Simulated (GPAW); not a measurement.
# Optical spectrum of TiTe2, level by level

How far do the settings move the optical read-outs of TiTe2?

Program: GPAW 26.7.0. Level of theory: DFT, PBE, plane-wave PAW (GPAW data sets), scalar-relativistic, RPA, optical limit. Results are calculated unless marked as measured.

## Step 1: Set-up

It takes space group P-3m1 (No. 164, trigonal). Conventional cell: a = 3.777 Å, b = 3.777 Å, c = 6.498 Å, α = 90.00°, β = 90.00°, γ = 120.00°. Te has 3 Ti at 2.77 Å nearest. Ti has 6 Te at 2.77 Å nearest. Farther neighbours and most contacts between anions are not listed.

## Step 2: Ground state

First the ground state: is it a metal or has it a gap?

This step: DFT, PBE, plane-wave PAW (GPAW data sets), scalar-relativistic, ground state (GPAW 26.7.0).

The input, gs.py:

```python
from ase import Atoms
from ase.dft.bandgap import bandgap
from gpaw import GPAW, PW, FermiDirac

atoms = Atoms(['Te', 'Te', 'Ti'],
              cell=[[3.777000000004, 0.000000000000, 0.000000000000],
                    [-1.888500000002, 3.270977950097, 0.000000000000],
                    [0.000000000000, 0.000000000000, 6.498000000000]],
              scaled_positions=[[0.333333333333, 0.666666666667, 0.737200000000],
                                [0.666666666667, 0.333333333333, 0.262800000000],
                                [0.000000000000, 0.000000000000, 0.000000000000]],
              pbc=[True, True, True])
atoms.calc = GPAW(mode=PW(500), xc='PBE', kpts={'size': (7, 7, 4), 'gamma': True},
                  occupations=FermiDirac(0.05), maxiter=150, txt='gs.txt')
print('energy (eV)', atoms.get_potential_energy())
print('Fermi level (eV)', atoms.calc.get_fermi_level())
print('valence electrons', atoms.calc.get_number_of_electrons())
print('gap (eV)', bandgap(atoms.calc, output=None)[0])
print('direct gap (eV)', bandgap(atoms.calc, direct=True, output=None)[0])
atoms.calc.write('gs.gpw')
```

The run is started by

```console
OMP_NUM_THREADS=1 python gs.py
```

Numbers of over 12 decimals in the logs are rounded to 6 here.

Output:

```text
__  _  _
 | _ |_)|_||  |
 |__||  | ||/\| - 26.7.0

Versions:
  Python: 3.12.14
  ASE:    3.29.0
  Numpy:  2.5.5
  Scipy:  1.18.1
  Libxc:  7.0.0

Input parameters:
  mode=PW(ecut=500.0),
  kpts=MonkhorstPack(size=(7, 7, 4), gamma=True),
  maxiter=150,
  occupations=Occupations(name='fermi-dirac', width=0.05, fixmagmom=False),
  xc=XC(name='PBE')

Diagonalizing LCAO Hamiltonian
Converting LCAO to pw mode

        Te

[...]
| band index |      eig [eV] | occ [0-2] |
|          0 |       -50.814 |     2.000 |
|          1 |       -27.075 |     2.000 |
|          2 |       -27.075 |     2.000 |
[...]
|         16 |         9.718 |     0.000 |
|        ... |               |           |
|         18 |        12.599 |     0.000 |

No gap
No difference between direct/indirect transitions

--- standard output ---
energy (eV) -15.160144
Fermi level (eV) 6.633295
valence electrons 24.0
gap (eV) 0.0
direct gap (eV) 0.0
[key lines of the parts left out:]
Converged in 11 steps
Free energy:     -15.165484
dipole moment: (-6.004101, -10.399408, -20.659067)  # |e|*Ang
```

Run time: 19 s. Hardware: 1 thread of Arm Neoverse V1, shared host; peak memory 0.17 GiB.

Numbers from this step:

```
energy       : -15.16 eV
Fermi energy : 6.633 eV
electrons    : 24
```

There are states at the Fermi level within the smearing, so the occupations stay smeared and the carriers get a Drude term.

## Step 3: Bands for the response

At the fixed density, many empty bands are solved on the mesh of the response, since the spectrum sums over them.

This step: DFT, PBE, plane-wave PAW (GPAW data sets), scalar-relativistic, bands at fixed density (GPAW 26.7.0).

The input, nscf.py:

```python
from ase.dft.bandgap import bandgap
from gpaw import GPAW, FermiDirac

calc = GPAW('gs.gpw').fixed_density(kpts={'size': (10, 10, 5), 'gamma': True}, nbands=57, convergence={'bands': 51},
                                    occupations=FermiDirac(0.05), txt='nscf.txt')
print('gap (eV)', bandgap(calc, output=None)[0])
print('direct gap (eV)', bandgap(calc, direct=True, output=None)[0])
print('top band over the Fermi level (eV)', min(calc.get_eigenvalues(kpt=k)[50] for k in range(len(calc.get_ibz_k_points()))) - calc.get_fermi_level())
calc.write('full.gpw', mode='all')
```

The run is started by

```console
OMP_NUM_THREADS=1 python nscf.py
```

Output:

```text
Diagonalizing LCAO Hamiltonian
Converting LCAO to pw mode
convergence criteria:
- Maximum integral of absolute [eigenst]ate change: 4e-08 eV^2 / valence electron
maximum number of iterations: 150

SCF iterations
|iter     |      energy | eigst |  dens |
|iter:   1||             | +3.62 |       |
|iter:   2||             | +2.32 |       |
|iter:   3||             | +1.35 |       |
[...]
|iter:  13||             | -6.78 |       |
|iter:  14||             | -7.26 |       |
|iter:  15||             | -7.61c|       |
SCF steps: 15
  __  _  _
 | _ |_)|_||  |
 |__||  | ||/\| - 26.7.0

Versions:
  Python: 3.12.14
  ASE:    3.29.0
  Numpy:  2.5.5
  Scipy:  1.18.1
  Libxc:  7.0.0

Input parameters:
  mode=PW(ecut=500.0),
  convergence={'bands': 51},
  gpts=array([20, 20, 35]),
  kpts=MonkhorstPack(size=(10, 10, 5), gamma=True),
  maxiter=150,
  nbands=57,
  occupations=Occupations(name='fermi-dirac', width=0.05, fixmagmom=False),
  parallel={},
  xc=XC(name='PBE')

--- standard output ---
gap (eV) 0.0
direct gap (eV) 0.0
top band over the Fermi level (eV) 26.573203
```

Elapsed: 2.4 min, on 1 thread; peak memory 0.29 GiB.

## Step 4: Dielectric function, RPA

Local fields let the induced charge screen the field inside the cell, which as a rule lowers ε, most along directions where the density is uneven.

This step: DFT, PBE, plane-wave PAW (GPAW data sets), scalar-relativistic, RPA, optical limit (GPAW 26.7.0).

The input, df.py:

```python
from gpaw.response.df import DielectricFunction

df = DielectricFunction('full.gpw', frequencies={'type': 'nonlinear', 'domega0': 0.03, 'omega2': 8},
                        ecut=60,
                        eta=0.15,
                        nbands=51,
                        rate=0.1,
                        txt='df.txt')
for direction in ['x', 'z']:
    df.get_dielectric_function(xc='RPA', direction=direction, filename=f'df_{direction}.csv')
```

The run is started by

```console
OMP_NUM_THREADS=1 python df.py
```

Output:

```text
Using integrator: PointIntegrator
NonLinearFrequencyDescriptor(from 0.000 to 89.957 eV, 531 points)
Nonperiodic BCs:  [False False False]
Using integrator: PointIntegrator
NonLinearFrequencyDescriptor(from 0.000 to 89.957 eV, 531 points)
Nonperiodic BCs:  [False False False]
Using integrator: PointIntegrator

Calculating chi0 body with:
    Ground state adapter containing:
    Number of spins: 1
    Number of kpoints: 500
    Number of irreducible kpoints: 58
    Number of completely occupied states: 9
    Number of partially occupied states: 13

[...]
Integral kind: spectral function wings

Calculating drude chi0 with:
    Number of frequency points:531
    Plasma frequency decay rate: 0.1 eV

    Ground state adapter containing:
    Number of spins: 1
    Number of kpoints: 500
    Number of irreducible kpoints: 58
    Number of completely occupied states: 9
    Number of partially occupied states: 13

Symmetries of q_c:
    Direct symmetries (Uq -> q): 12
    Indirect symmetries (TUq -> q): 0
In total 12 allowed symmetries.

58 groups of equivalent kpoints. 88.4% reduction.

Integral kind: intraband
Plasma frequency:
[[2.28-0.j 0.  +0.j 0.  +0.j]
 [0.  -0.j 2.28-0.j 0.  -0.j]
 [0.  +0.j 0.  +0.j 1.22-0.j]]
```

Wall time 24 s (1 thread); peak memory 0.47 GiB.

Numbers from this step:

```
centre of weight of the strongest loss peak in the window : 18.06 eV
```

The Im ε has structure finer than the step of the table below, so its rows give means over 0.5 eV, whole bins alone (the curve runs from 0.305 to 21.9 eV). Peaks (eV: height): E ∥ x 0.65: 45.5; E ∥ z 1.28: 10.3, 1.99: 8.66, 2.70: 8.76, 3.81: 8.86, 7.32: 6.83.

Sum at mesh points, not converged in k. Table of Im ε by photon energy; means over each step:

```
photon energy (eV)  E ∥ x  E ∥ z
               1.0   34.7   6.88
               1.5   13.1   7.75
               2.0   11.2   7.81
               2.5   9.61   7.77
               3.0   9.24   8.10
               3.5   8.63   7.85
               4.0   8.44   8.26
               4.5   7.19   7.65
               5.0   5.59   6.42
               5.5   4.27   5.75
               6.0   3.39   5.35
               6.5   4.03   5.11
               7.0   4.99   6.36
               7.5   5.07   6.19
               8.0   5.37   4.93
               8.5   4.17   3.70
               9.0   2.96   3.30
               9.5   2.56   2.82
              10.0   2.24   2.54
              10.5   1.93   2.13
              11.0   1.68   2.08
              11.5   1.55   1.85
              12.0   1.45   1.77
              12.5   1.24   1.43
              13.0   1.08   1.14
              13.5   1.01   1.02
              14.0  0.979  0.970
              14.5  0.852  0.899
              15.0  0.785  0.759
              15.5  0.691  0.611
              16.0  0.542  0.549
              16.5  0.438  0.471
              17.0  0.367  0.416
              17.5  0.319  0.376
              18.0  0.297  0.321
              18.5  0.287  0.276
              19.0  0.273  0.268
              19.5  0.242  0.269
              20.0  0.227  0.251
              20.5  0.194  0.238
              21.0  0.183  0.242
              21.5  0.181  0.236
```

## Step 5: ALDA kernel

ALDA on top of RPA lets exchange and correlation respond too.

This step: DFT, PBE, plane-wave PAW (GPAW data sets), scalar-relativistic, linear-response TDDFT with the ALDA kernel, optical limit (GPAW 26.7.0).

df.py: that of step 4 with these lines changed.

```diff
@@ -9,2 +9,2 @@
 for direction in ['x', 'z']:
-    df.get_dielectric_function(xc='RPA', direction=direction, filename=f'df_{direction}.csv')
+    df.get_dielectric_function(xc='ALDA', direction=direction, filename=f'df_{direction}.csv')
```

The run is started by

```console
OMP_NUM_THREADS=1 python df.py
```

Output:

```text
Using integrator: PointIntegrator
NonLinearFrequencyDescriptor(from 0.000 to 89.957 eV, 531 points)
Nonperiodic BCs:  [False False False]
Using integrator: PointIntegrator
NonLinearFrequencyDescriptor(from 0.000 to 89.957 eV, 531 points)
Nonperiodic BCs:  [False False False]
Using integrator: PointIntegrator

Calculating chi0 body with:
    Ground state adapter containing:
    Number of spins: 1
    Number of kpoints: 500
    Number of irreducible kpoints: 58
    Number of completely occupied states: 9
    Number of partially occupied states: 13

[...]
Integral kind: spectral function wings

Calculating drude chi0 with:
    Number of frequency points:531
    Plasma frequency decay rate: 0.1 eV

    Ground state adapter containing:
    Number of spins: 1
    Number of kpoints: 500
    Number of irreducible kpoints: 58
    Number of completely occupied states: 9
    Number of partially occupied states: 13

Symmetries of q_c:
    Direct symmetries (Uq -> q): 12
    Indirect symmetries (TUq -> q): 0
In total 12 allowed symmetries.

58 groups of equivalent kpoints. 88.4% reduction.

Integral kind: intraband
Plasma frequency:
[[2.28-0.j 0.  +0.j 0.  +0.j]
 [0.  -0.j 2.28-0.j 0.  -0.j]
 [0.  +0.j 0.  +0.j 1.22-0.j]]
```

Wall time 33 s (1 thread); peak memory 1 GiB.

Numbers from this step:

```
centre of weight of the strongest loss peak in the window : 18.05 eV
```

The Im ε, E ∥ x has structure finer than the step of the table below, so its rows give means over 0.5 eV, whole bins alone (the curve runs from 0.305 to 21.9 eV). Peaks (eV: height): base run 0.65: 45.5; ALDA kernel 0.62: 45.9.

The runs together, line E ∥ x. Im ε, E ∥ x against photon energy; means over each step:

```
photon energy (eV)  base run  ALDA kernel
               1.0      34.7         34.6
               1.5      13.1         13.2
               2.0      11.2         11.5
               2.5      9.61         10.1
               3.0      9.24         9.91
               3.5      8.63         9.30
               4.0      8.44         8.84
               4.5      7.19         7.33
               5.0      5.59         5.70
               5.5      4.27         4.36
               6.0      3.39         3.54
               6.5      4.03         4.38
               7.0      4.99         5.40
               7.5      5.07         5.48
               8.0      5.37         5.70
               8.5      4.17         4.18
               9.0      2.96         3.03
               9.5      2.56         2.64
              10.0      2.24         2.29
              10.5      1.93         1.95
              11.0      1.68         1.68
              11.5      1.55         1.56
              12.0      1.45         1.44
              12.5      1.24         1.23
              13.0      1.08         1.07
              13.5      1.01         1.02
              14.0     0.979        0.962
              14.5     0.852        0.809
              15.0     0.785        0.734
              15.5     0.691        0.620
              16.0     0.542        0.484
              16.5     0.438        0.392
              17.0     0.367        0.333
              17.5     0.319        0.296
              18.0     0.297        0.278
              18.5     0.287        0.270
              19.0     0.273        0.254
              19.5     0.242        0.227
              20.0     0.227        0.213
              20.5     0.194        0.183
              21.0     0.183        0.176
              21.5     0.181        0.178
```

The centre of weight of the strongest loss peak hardly moves (18.06 to 18.05 eV), at about the same cost with the bands' step included (this step alone took 33 s, against 24 s).

## Step 6: Results

```
centre of weight of the strongest loss peak in the window, first axis : 18.1 eV
```

The centre of weight of the loss peak changes by under 1 % in “ALDA kernel”. The carriers' damping of 0.1 eV is typed, not computed; it shapes the response at the lowest energies. Spin-orbit coupling is left out although heavy atoms are present. In this version of GPAW the matrix elements of the optical limit are incomplete, which can lower ε − 1 by up to a tenth where first-row anions or d states rule, and shift it by more in d metals. GPAW's carrier term has the form −ωp²/(ω + i·rate)², which damps like twice the rate and fails at low energy, so the curves leave the lowest energies out. In the base run the sum runs over mesh points 0.19 Å⁻¹ apart with no interpolation, so peaks are partly noise of the mesh, and the Drude plasma energy, a sum over the Fermi surface, isn't converged.

[Machine, clock and banner lines and Python warnings are left out of the logs.]

[Logs are printed without paths, hosts, clocks, repeated set-up lines and the standing remarks that a program may print on its own settings, such as how far it seeks lower states.]

[Hosts, paths, dates, database ids (printed as entryN), source tags and the programs' standing remarks are cut or masked in the printed files.]
